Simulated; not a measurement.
# Straining Bi2Te3 (Tellurobismuthite): density functionals against G0W0, part 2 of 4

Wanted: gap changes of Bi2Te3 (Tellurobismuthite) under several strains (per length; ions relaxed at each).

A semilocal functional, HSE06 and G0W0, plane waves, PAW. Known limits of the many-body steps: not at the basis limit; model gap, bands may invert with spin-orbit coupling; mesh may overstate the screening; no spin-orbit coupling.

So far. Step 4 (Unstrained: G0W0): The gap on the mesh goes from 0.30 eV to 0.50 eV, a correction of +0.20 eV. Between the two edge states, bare exchange in place of the xc potential would open the gap by 3.09 eV, and correlation takes back 2.89 eV. Step 5 (Unstrained: HSE06): The gap stands +0.35 eV against PBE.

### Step 6. Hydrostatic +3.0 %: relaxing the ions

This step: DFT, PBE, plane waves, PAW; PAW set soft_1.

The cell differs from the one that the last finished run ended in (a 10.476 → 10.791 Å, b 10.476 → 10.791 Å, c 10.476 → 10.791 Å).

input.yaml reads:

```yaml
crystal:
  lattice:
    - [2.25879, 1.3041130145, 10.4706366667]
    - [-2.25879, 1.3041130145, 10.4706366667]
    - [0.0, -2.6082260291, 10.4706366667]
  atoms:
    - { symbol: Bi, position: [0.3999724715, 0.3999724715, 0.3999724715] }
    - { symbol: Bi, position: [0.6000275285, 0.6000275285, 0.6000275285] }
    - { symbol: Te, position: [0.0, 0.0, 0.0] }
    - { symbol: Te, position: [0.2097306504, 0.2097306504, 0.2097306504] }
    - { symbol: Te, position: [0.7902693496, 0.7902693496, 0.7902693496] }
kpoints:
  mp_grid: { grid: [6, 6, 6] }
hamiltonian:
  xc: pbe
  pseudopotentials: { kind: paw, paw: { folder: soft_1 } }
scf:
  occupations: { method: fermi_dirac, width: 0.02 }
relax:
  f_tol: 0.01
```

Command:

```console
$ dft run input.yaml --threads 2 --pin off --max-ram 73728MiB --backend cuda --events-out ev --progress --plain --runs-dir out --devices 1 --max-vram 13GiB
```

Numbers of over 12 decimals in the logs are rounded to 6 here.

Output:

```text
[...]
GPUs: using 1 of 1 available (devices: 1).
[...]
GPU FFT provider: cuFFT
GPU libraries: cuBLAS 13.8.2, cuFFT 12.4.0, cuSOLVER 12.3.4
Crystal: 5 atoms, lattice volume = 185.061 Å³
Basis set: ecut = 420 eV, 3587 PW (Γ), FFT grids on a1−a3, a2−a3, a3, exchange–correlation on 64×64×150 points (8 copies of the dense FFT grid, shifted against one another)
[...]
max |Σ_I F_I| component: 4.34e-19 eV/Å
--- Relaxed structure (4 steps of the walk, 4 accepted, 0 SCFs on fresh bases) ---
  F+E_penalty+E_count = -45739.81603187 eV   max|allowed force component| = 2.087e-3 eV/Å
  atoms:
    - { symbol: Bi, position: [0.397813, 0.397813, 0.397813] }
    - { symbol: Bi, position: [0.602187, 0.602187, 0.602187] }
    - { symbol: Te, position: [0, 0, 0] }
    - { symbol: Te, position: [0.214990, 0.214990, 0.214990] }
    - { symbol: Te, position: [0.785010, 0.785010, 0.785010] }
[key lines of the parts left out:]
SCF converged after 5 iterations
Free energy (F): -45739.816032 eV
Fermi energy:    7.951874 eV
```

Wall time 7.1 s (1 × NVIDIA H100 80GB HBM3 (shared by 6 runs) with 2 threads of AMD EPYC 7R13 (Zen 3), shared host); peak memory 1 GiB.

Relaxation path:

| step | energy less that of the first step (eV) | largest force component (eV/Å) |
| --- | --- | --- |
| 1 | 0.0000 | 0.4992 |
| 2 | -0.0589 | 0.2096 |
| 3 | -0.0697 | 0.0191 |
| 4 | -0.0698 | 0.0021 |

Forces are held to the 12 operations that the run works with; a distortion that breaks them can't arise in this run.

The atoms that moved most (Å):

| atom | dx | dy | dz | length |
| --- | --- | --- | --- | --- |
| Te4 | 0.000 | 0.000 | 0.165 | 0.165 |
| Te5 | 0.000 | 0.000 | -0.165 | 0.165 |
| Bi2 | 0.000 | 0.000 | 0.068 | 0.068 |
| Bi1 | 0.000 | 0.000 | -0.068 | 0.068 |

The relaxed structure:

```cif
data_structure
_symmetry_space_group_name_H-M 'P 1'
_symmetry_Int_Tables_number 1
_cell_length_a 10.7906
_cell_length_b 10.7906
_cell_length_c 10.7906
_cell_angle_alpha 24.166
_cell_angle_beta 24.166
_cell_angle_gamma 24.166
_cell_volume 185.06
loop_
_atom_site_label
_atom_site_type_symbol
_atom_site_fract_x
_atom_site_fract_y
_atom_site_fract_z
_atom_site_occupancy
Bi1 Bi 0.39781 0.39781 0.39781 1
Bi2 Bi 0.60219 0.60219 0.60219 1
Te3 Te 0.00000 0.00000 0.00000 1
Te4 Te 0.21499 0.21499 0.21499 1
Te5 Te 0.78501 0.78501 0.78501 1
```

### Step 7. Hydrostatic +3.0 %: PBE

input.yaml reads:

```yaml
crystal:
  lattice:
    - [2.25879, 1.3041130145, 10.4706366667]
    - [-2.25879, 1.3041130145, 10.4706366667]
    - [0.0, -2.6082260291, 10.4706366667]
  atoms:
    - { symbol: Bi, position: [0.3978132404, 0.3978132404, 0.3978132404] }
    - { symbol: Bi, position: [0.6021867596, 0.6021867596, 0.6021867596] }
    - { symbol: Te, position: [0.0, 0.0, 0.0] }
    - { symbol: Te, position: [0.2149903168, 0.2149903168, 0.2149903168] }
    - { symbol: Te, position: [0.7850096832, 0.7850096832, 0.7850096832] }
kpoints:
  mp_grid: { grid: [6, 6, 6] }
  band_path:
    path:
      - [0.0, 0.0, 0.0]
      - [0.5, 0.5, 0.5]
      - [0.82299161, 0.17700839, 0.5]
      - [0.5, -0.17700839, 0.17700839]
      - [0.5, 0.0, 0.0]
      - [0.3385042, -0.3385042, 0.0]
      - [0.6614958, 0.0, 0.3385042]
      - [0.5, 0.0, 0.5]
    npoints: 1
hamiltonian:
  xc: pbe
  pseudopotentials: { kind: paw, paw: { folder: soft_1 } }
scf:
  occupations: { method: fermi_dirac, width: 0.02 }
  n_extra_bands: 5
output:
  eigenvalues: true
  forces: true
  stress: true
```

Output:

```text
[...]
GPUs: using 1 of 1 available (devices: 1).
[...]
GPU FFT provider: cuFFT
GPU libraries: cuBLAS 13.8.2, cuFFT 12.4.0, cuSOLVER 12.3.4
Crystal: 5 atoms, lattice volume = 185.061 Å³
Basis set: ecut = 420 eV, 3587 PW (Γ), FFT grids on a1−a3, a2−a3, a3, exchange–correlation on 64×64×150 points (8 copies of the dense FFT grid, shifted against one another)
[...]
k-point 0: bands = [... 35 lower, 6.4013, 7.0961, 7.0961, 7.7659, 8.1372, 8.7626, 8.7626, 9.7096, ... 1 higher]
  k-point 1: bands = [... 35 lower, 6.7314, 7.0223, 7.0398, 7.3980, 9.0297, 9.2667, 9.3947, 9.8587, ... 1 higher]
  k-point 2: bands = [... 35 lower, 5.7395, 6.8501, 7.1001, 7.2971, 8.8390, 9.4652, 9.8842, 10.6035, ... 1 higher]
  k-point 31: bands = [... 35 lower, 6.5336, 6.9540, 6.9540, 7.5366, 8.4552, 9.0349, 9.0349, 9.5402, ... 1 higher]
[key lines of the parts left out:]
SCF converged after 9 iterations
Free energy (F): -45739.816032 eV
Fermi energy:    7.951865 eV
P = ⅓ Tr σ = -0.6506 GPa (-6.506 kbar)
```

Wall time 5.9 s (1 × NVIDIA H100 80GB HBM3 (shared by 6 runs) with 2 threads); peak memory 0.97 GiB.

This step gave:

- pressure: -0.6506 GPa
- gap: 0.3712 eV
- valence top at: Γ
- conduction bottom at: Γ
- least direct gap: 0.3712 eV

The gap is direct, at Γ.

### Step 8. Hydrostatic +3.0 %: G0W0

This step: G0W0 on PBE, plane waves, PAW; PAW set soft_1.

input.yaml, the sections that differ from step 7:

```yaml
kpoints:
  mp_grid: { grid: [4, 4, 4] }
scf:
  occupations: { method: fixed }
gw:
  n_empty_bands: 637
  ecut_chi: 140
  qp_bands: [v2, c2]
  qp_kpoints: band_edges
  screening: { model: contour_deformation }
# crystal, hamiltonian: as in step 7
# output: removed
```

Output:

```text
GPUs: using 1 of 1 available (devices: 1).
[...]
GPU FFT provider: cuFFT
GPU libraries: cuBLAS 13.8.2, cuFFT 12.4.0, cuSOLVER 12.3.4
Crystal: 5 atoms, lattice volume = 185.061 Å³
Basis set: ecut = 420 eV, 3587 PW (Γ)
Bands: 47, of which v1, the nominal top of the filled ones, is band 39 counted from 1 (38 counted from 0)
Symmetry: 12 space group operations
[...]
k-points: 13 of 64
[...]
11    41      9.4733    -9.4427    -3.3180   -12.6623  0.7517     9.3750     9.3749  root
    12    38      6.9570   -15.1154     1.2517   -13.4516  0.7216     6.5196     6.5449  root
    12    39      7.5365   -14.6072     0.4386   -13.7922  0.7375     7.1773     7.1601  root ?
    12    40      8.4556    -9.9219    -2.9998   -12.7807  0.7423     8.3153     8.3146  root
    12    41      9.0339   -10.0452    -3.1240   -13.0583  0.7365     8.9236     8.9229  root
[key lines of the parts left out:]
SCF converged after 8 iterations
Free energy (F): -45739.821954 eV
Fermi energy:    7.764215 eV
```

Run time: 89 s. Hardware: 1 × NVIDIA H100 80GB HBM3 (shared by 6 runs) with 2 threads; peak memory 2.7 GiB.

This step gave:

```yaml
bands_summed: 676
rpa_eps_infinity_on_this_mesh_eigenvalues: 23.64, 31.52, 31.52
plane_waves_in_the_screening_matrix: 717
g0w0_gap_on_the_mesh: 0.6243 eV
k_of_the_valence_top: 0, 0, 0
k_of_the_conduction_bottom: 0, 0, 0
starting_gap_on_the_mesh: 0.3750 eV
least_direct_g0w0_gap_on_the_computed_points: 0.6243 eV
```

The gap on the mesh goes from 0.38 eV to 0.62 eV, a correction of +0.25 eV. Between the two edge states, bare exchange in place of the xc potential would open the gap by 3.55 eV, and correlation takes back 3.30 eV.

### Step 9. Hydrostatic +3.0 %: HSE06

This step: DFT, HSE06, plane waves, PAW; PAW set soft_1.

input.yaml, as its differences from that of step 8:

```diff
@@ -13,4 +13,15 @@
   mp_grid: { grid: [4, 4, 4] }
+  band_path:
+    path:
+      - [0.0, 0.0, 0.0]
+      - [0.5, 0.5, 0.5]
+      - [0.82299161, 0.17700839, 0.5]
+      - [0.5, -0.17700839, 0.17700839]
+      - [0.5, 0.0, 0.0]
+      - [0.3385042, -0.3385042, 0.0]
+      - [0.6614958, 0.0, 0.3385042]
+      - [0.5, 0.0, 0.5]
+    npoints: 1
 hamiltonian:
-  xc: pbe
+  xc: hse06
   pseudopotentials: { kind: paw, paw: { folder: soft_1 } }
@@ -18,7 +29,4 @@
   occupations: { method: fixed }
-gw:
-  n_empty_bands: 637
-  ecut_chi: 140
-  qp_bands: [v2, c2]
-  qp_kpoints: band_edges
-  screening: { model: contour_deformation }
+  n_extra_bands: 5
+output:
+  eigenvalues: true
```

Output:

```text
[...]
GPUs: using 1 of 1 available (devices: 1).
[...]
GPU FFT provider: cuFFT
GPU libraries: cuBLAS 13.8.2, cuFFT 12.4.0, cuSOLVER 12.3.4
Crystal: 5 atoms, lattice volume = 185.061 Å³
Basis set: ecut = 420 eV, 3587 PW (Γ), FFT grids on a1−a3, a2−a3, a3
Bands: 44, of which v1, the nominal top of the filled ones, is band 39 counted from 1 (38 counted from 0)
Symmetry: 12 space group operations
[...]
k-points: 13 of 64
[...]
E sigma→0 (E₀):  -45760.135617 eV
Fermi energy:    7.451730 eV
[...]
--- Band table (eV; the first three rows and the last of 13) ---
  k-point 0: bands = [... 35 lower, 5.9033, 6.6604, 6.6604, 7.4517, 8.2205, 8.7999, 8.7999, 9.8759, ... 1 higher]
  k-point 1: bands = [... 35 lower, 5.7956, 6.6556, 6.7167, 7.0574, 9.0614, 9.5972, 9.6298, 10.5099, ... 1 higher]
  k-point 2: bands = [... 35 lower, 4.7610, 5.6982, 6.6448, 6.9805, 8.7407, 9.4660, 10.8725, 11.0019, ... 1 higher]
  k-point 12: bands = [... 35 lower, 6.0803, 6.5130, 6.5130, 7.2426, 8.5106, 9.0903, 9.0903, 9.6838, ... 1 higher]
[key lines of the parts left out:]
Free energy (F): -45760.135617 eV
```

Run time: 35 s. Hardware: 1 × NVIDIA H100 80GB HBM3 (shared by 6 runs) with 2 threads; peak memory 1.9 GiB; 51 s of CPU time.

Numbers from this step:

| Item | Value |
| --- | --- |
| gap | 0.7688 eV |
| valence top at | Γ |
| conduction bottom at | Γ |
| least direct gap | 0.7688 eV |

The gap stands +0.40 eV against PBE.

### Step 10. Hydrostatic +1.5 %: relaxing the ions

This step: DFT, PBE, plane waves, PAW; PAW set soft_1.

The cell differs from the one that the last finished run ended in (a 10.791 → 10.633 Å, b 10.791 → 10.633 Å, c 10.791 → 10.633 Å).

input.yaml reads:

```yaml
crystal:
  lattice:
    - [2.225895, 1.2851210774, 10.3181516667]
    - [-2.225895, 1.2851210774, 10.3181516667]
    - [0.0, -2.5702421549, 10.3181516667]
  atoms:
    - { symbol: Bi, position: [0.3999724715, 0.3999724715, 0.3999724715] }
    - { symbol: Bi, position: [0.6000275285, 0.6000275285, 0.6000275285] }
    - { symbol: Te, position: [0.0, 0.0, 0.0] }
    - { symbol: Te, position: [0.2097306504, 0.2097306504, 0.2097306504] }
    - { symbol: Te, position: [0.7902693496, 0.7902693496, 0.7902693496] }
kpoints:
  mp_grid: { grid: [6, 6, 6] }
hamiltonian:
  xc: pbe
  pseudopotentials: { kind: paw, paw: { folder: soft_1 } }
scf:
  occupations: { method: fermi_dirac, width: 0.02 }
relax:
  f_tol: 0.01
output:
  write_density: true
  write_potential: true
  elf: true
  volumetric_format: npy
```

Output:

```text
[...]
GPUs: using 1 of 1 available (devices: 1).
[...]
GPU FFT provider: cuFFT
GPU libraries: cuBLAS 13.8.2, cuFFT 12.4.0, cuSOLVER 12.3.4
Crystal: 5 atoms, lattice volume = 177.093 Å³
Basis set: ecut = 420 eV, 3533 PW (Γ), FFT grids on a1−a2, a2, −a2+a3, exchange–correlation on 60×144×60 points (8 copies of the dense FFT grid, shifted against one another)
[...]
--- Relaxed structure (4 steps of the walk, 4 accepted, 0 SCFs on fresh bases) ---
  F+E_penalty+E_count = -45739.82287613 eV   max|allowed force component| = 1.200e-3 eV/Å
  atoms:
    - { symbol: Bi, position: [0.399029, 0.399029, 0.399029] }
    - { symbol: Bi, position: [0.600971, 0.600971, 0.600971] }
    - { symbol: Te, position: [0, 0, 0] }
    - { symbol: Te, position: [0.212168, 0.212168, 0.212168] }
    - { symbol: Te, position: [0.787832, 0.787832, 0.787832] }
[key lines of the parts left out:]
SCF converged after 4 iterations
Free energy (F): -45739.822876 eV
Fermi energy:    8.689705 eV
```

It took 7.6 s on 1 × NVIDIA H100 80GB HBM3 (shared by 6 runs) with 2 threads; peak memory 1.1 GiB; 6.2 s of CPU time.

Relaxation path:

| step | energy less that of the first step (eV) | largest force component (eV/Å) |
| --- | --- | --- |
| 1 | 0.0000 | 0.2665 |
| 2 | -0.0147 | 0.1248 |
| 3 | -0.0169 | 0.0013 |
| 4 | -0.0169 | 0.0012 |

The run keeps the 12 symmetry operations that it works with, so distortions that break them were not tested.

The atoms that moved most (Å):

| atom | dx | dy | dz | length |
| --- | --- | --- | --- | --- |
| Te4 | 0.000 | 0.000 | 0.075 | 0.075 |
| Te5 | 0.000 | 0.000 | -0.075 | 0.075 |
| Bi2 | 0.000 | 0.000 | 0.029 | 0.029 |
| Bi1 | 0.000 | 0.000 | -0.029 | 0.029 |

### Step 11. Hydrostatic +1.5 %: PBE

input.yaml reads:

```yaml
crystal:
  lattice:
    - [2.225895, 1.2851210774, 10.3181516667]
    - [-2.225895, 1.2851210774, 10.3181516667]
    - [0.0, -2.5702421549, 10.3181516667]
  atoms:
    - { symbol: Bi, position: [0.3990294643, 0.3990294643, 0.3990294643] }
    - { symbol: Bi, position: [0.6009705357, 0.6009705357, 0.6009705357] }
    - { symbol: Te, position: [0.0, 0.0, 0.0] }
    - { symbol: Te, position: [0.2121682374, 0.2121682374, 0.2121682374] }
    - { symbol: Te, position: [0.7878317626, 0.7878317626, 0.7878317626] }
kpoints:
  mp_grid: { grid: [6, 6, 6] }
  band_path:
    path:
      - [0.0, 0.0, 0.0]
      - [0.5, 0.5, 0.5]
      - [0.82299161, 0.17700839, 0.5]
      - [0.5, -0.17700839, 0.17700839]
      - [0.5, 0.0, 0.0]
      - [0.3385042, -0.3385042, 0.0]
      - [0.6614958, 0.0, 0.3385042]
      - [0.5, 0.0, 0.5]
    npoints: 1
hamiltonian:
  xc: pbe
  pseudopotentials: { kind: paw, paw: { folder: soft_1 } }
scf:
  occupations: { method: fermi_dirac, width: 0.02 }
  n_extra_bands: 5
output:
  eigenvalues: true
  forces: true
  stress: true
  write_density: true
  write_potential: true
  elf: true
  volumetric_format: npy
```

Output:

```text
[...]
GPUs: using 1 of 1 available (devices: 1).
[...]
GPU FFT provider: cuFFT
GPU libraries: cuBLAS 13.8.2, cuFFT 12.4.0, cuSOLVER 12.3.4
Crystal: 5 atoms, lattice volume = 177.093 Å³
Basis set: ecut = 420 eV, 3533 PW (Γ), FFT grids on a1−a2, a2, −a2+a3, exchange–correlation on 60×144×60 points (8 copies of the dense FFT grid, shifted against one another)
[...]
k-point 0: bands = [... 35 lower, 6.9991, 7.7563, 7.7563, 8.5250, 8.8544, 9.3556, 9.3556, 10.4739, ... 1 higher]
  k-point 1: bands = [... 35 lower, 7.2899, 7.6249, 7.6550, 8.0590, 9.7913, 9.9022, 10.0890, 10.5845, ... 1 higher]
  k-point 2: bands = [... 35 lower, 6.2371, 7.3591, 7.7224, 7.9787, 9.4883, 10.0135, 10.4875, 11.3180, ... 1 higher]
  k-point 31: bands = [... 35 lower, 7.1991, 7.5512, 7.5512, 8.1947, 9.2797, 9.7246, 9.7246, 10.2689, ... 1 higher]
[key lines of the parts left out:]
SCF converged after 9 iterations
Free energy (F): -45739.822876 eV
Fermi energy:    8.689702 eV
P = ⅓ Tr σ = 0.4462 GPa (4.462 kbar)
```

Wall time 4.6 s (1 × NVIDIA H100 80GB HBM3 (shared by 6 runs) with 2 threads); peak memory 1 GiB.

This step gave:

* pressure: 0.4462 GPa
* gap: 0.3294 eV
* valence top at: Γ
* conduction bottom at: Γ
* least direct gap: 0.3294 eV

The gap is direct, at Γ.

### Step 12. Hydrostatic +1.5 %: G0W0

This step: G0W0 on PBE, plane waves, PAW; PAW set soft_1.

input.yaml, the sections that differ from step 11:

```yaml
kpoints:
  mp_grid: { grid: [4, 4, 4] }
scf:
  occupations: { method: fixed }
gw:
  n_empty_bands: 637
  ecut_chi: 140
  qp_bands: [v2, c2]
  qp_kpoints: band_edges
  screening: { model: contour_deformation }
# crystal, hamiltonian: as in step 11
# output: removed
```

Output:

```text
GPUs: using 1 of 1 available (devices: 1).
[...]
GPU FFT provider: cuFFT
GPU libraries: cuBLAS 13.8.2, cuFFT 12.4.0, cuSOLVER 12.3.4
Crystal: 5 atoms, lattice volume = 177.093 Å³
Basis set: ecut = 420 eV, 3533 PW (Γ)
Bands: 47, of which v1, the nominal top of the filled ones, is band 39 counted from 1 (38 counted from 0)
Symmetry: 12 space group operations
[...]
k-points: 13 of 64
[...]
1    41     10.0814   -10.2418    -3.3141   -13.4551  0.7493     9.9809     9.9807  root
[...]
12    38      7.5540   -15.1989     1.2445   -13.5341  0.7257     7.1200     7.1337  root
    12    39      8.1944   -14.5713     0.3252   -13.9079  0.7434     7.8530     7.8562  root
    12    40      9.2797   -10.0842    -3.0747   -13.0084  0.7442     9.1301     9.1292  root
    12    41      9.7234   -10.1360    -3.1804   -13.1907  0.7372     9.5987     9.5977  root
[key lines of the parts left out:]
SCF converged after 8 iterations
Free energy (F): -45739.827505 eV
Fermi energy:    8.522600 eV
```

The job ended after 50 s (1 × NVIDIA H100 80GB HBM3 (shared by 6 runs) with 2 threads; peak memory 2.6 GiB; 80 s of CPU time).

This step gave:

* bands summed: 676
* RPA ε∞ on this mesh (eigenvalues): 35.12, 35.85, 35.85
* plane waves in the screening matrix: 673
* G0W0 gap on the mesh: 0.5492 eV
* k of the valence top: 0, 0, 0
* k of the conduction bottom: 0, 0, 0
* starting gap on the mesh: 0.3341 eV
* least direct G0W0 gap on the computed points: 0.5492 eV

The gap on the mesh goes from 0.33 eV to 0.55 eV, a correction of +0.22 eV. Between the two edge states, bare exchange in place of the xc potential would open the gap by 3.30 eV, and correlation takes back 3.08 eV.

### Step 13. Hydrostatic +1.5 %: HSE06

This step: DFT, HSE06, plane waves, PAW; PAW set soft_1.

input.yaml, as its differences from that of step 12:

```diff
@@ -13,4 +13,15 @@
   mp_grid: { grid: [4, 4, 4] }
+  band_path:
+    path:
+      - [0.0, 0.0, 0.0]
+      - [0.5, 0.5, 0.5]
+      - [0.82299161, 0.17700839, 0.5]
+      - [0.5, -0.17700839, 0.17700839]
+      - [0.5, 0.0, 0.0]
+      - [0.3385042, -0.3385042, 0.0]
+      - [0.6614958, 0.0, 0.3385042]
+      - [0.5, 0.0, 0.5]
+    npoints: 1
 hamiltonian:
-  xc: pbe
+  xc: hse06
   pseudopotentials: { kind: paw, paw: { folder: soft_1 } }
@@ -18,7 +29,4 @@
   occupations: { method: fixed }
-gw:
-  n_empty_bands: 637
-  ecut_chi: 140
-  qp_bands: [v2, c2]
-  qp_kpoints: band_edges
-  screening: { model: contour_deformation }
+  n_extra_bands: 5
+output:
+  eigenvalues: true
```

Output:

```text
[...]
GPUs: using 1 of 1 available (devices: 1).
[...]
GPU FFT provider: cuFFT
GPU libraries: cuBLAS 13.8.2, cuFFT 12.4.0, cuSOLVER 12.3.4
Crystal: 5 atoms, lattice volume = 177.093 Å³
Basis set: ecut = 420 eV, 3533 PW (Γ), FFT grids on a1−a3, a2−a3, a3
Bands: 44, of which v1, the nominal top of the filled ones, is band 39 counted from 1 (38 counted from 0)
Symmetry: 12 space group operations
[...]
k-points: 13 of 64
[...]
Fermi energy:    8.245400 eV
[...]
--- Band table (eV; the first three rows and the last of 13) ---
  k-point 0: bands = [... 35 lower, 6.4995, 7.3266, 7.3266, 8.2454, 8.9489, 9.3914, 9.3914, 10.6545, ... 1 higher]
  k-point 1: bands = [... 35 lower, 6.3230, 7.2640, 7.3753, 7.7009, 9.7376, 10.2157, 10.2530, 11.2570, ... 1 higher]
  k-point 2: bands = [... 35 lower, 5.2682, 6.0331, 7.2845, 7.7111, 9.3454, 9.9496, 11.5595, 11.6549, ... 1 higher]
  k-point 12: bands = [... 35 lower, 6.7438, 7.1124, 7.1124, 7.9348, 9.3436, 9.7862, 9.7862, 10.4237, ... 1 higher]
[key lines of the parts left out:]
Free energy (F): -45760.172638 eV
```

Run time: 36 s. Hardware: 1 × NVIDIA H100 80GB HBM3 (shared by 6 runs) with 2 threads; peak memory 1.9 GiB.

This step gave:

```
gap                  : 0.7035 eV
valence top at       : Γ
conduction bottom at : Γ
least direct gap     : 0.7035 eV
```

The gap stands +0.37 eV against PBE.

[end of part 2 of 4]

[Paths, hosts, dates, memory and timing lines, banners, echoed tables and standing remarks are left out of the program output.]

[Logs are printed without paths, hosts, clocks, repeated set-up lines and the standing remarks that a program may print on its own settings, such as how far it seeks lower states.]

[Runs of the session that timed out or met a known fault of the program may be left out.]

[Cells called generated may have been cut or substituted from an entry of the Crystallography Open Database or the Materials Project.]

[Hosts, paths, dates, database ids (printed as entryN), source tags and the programs' standing remarks are cut or masked in the printed files.]
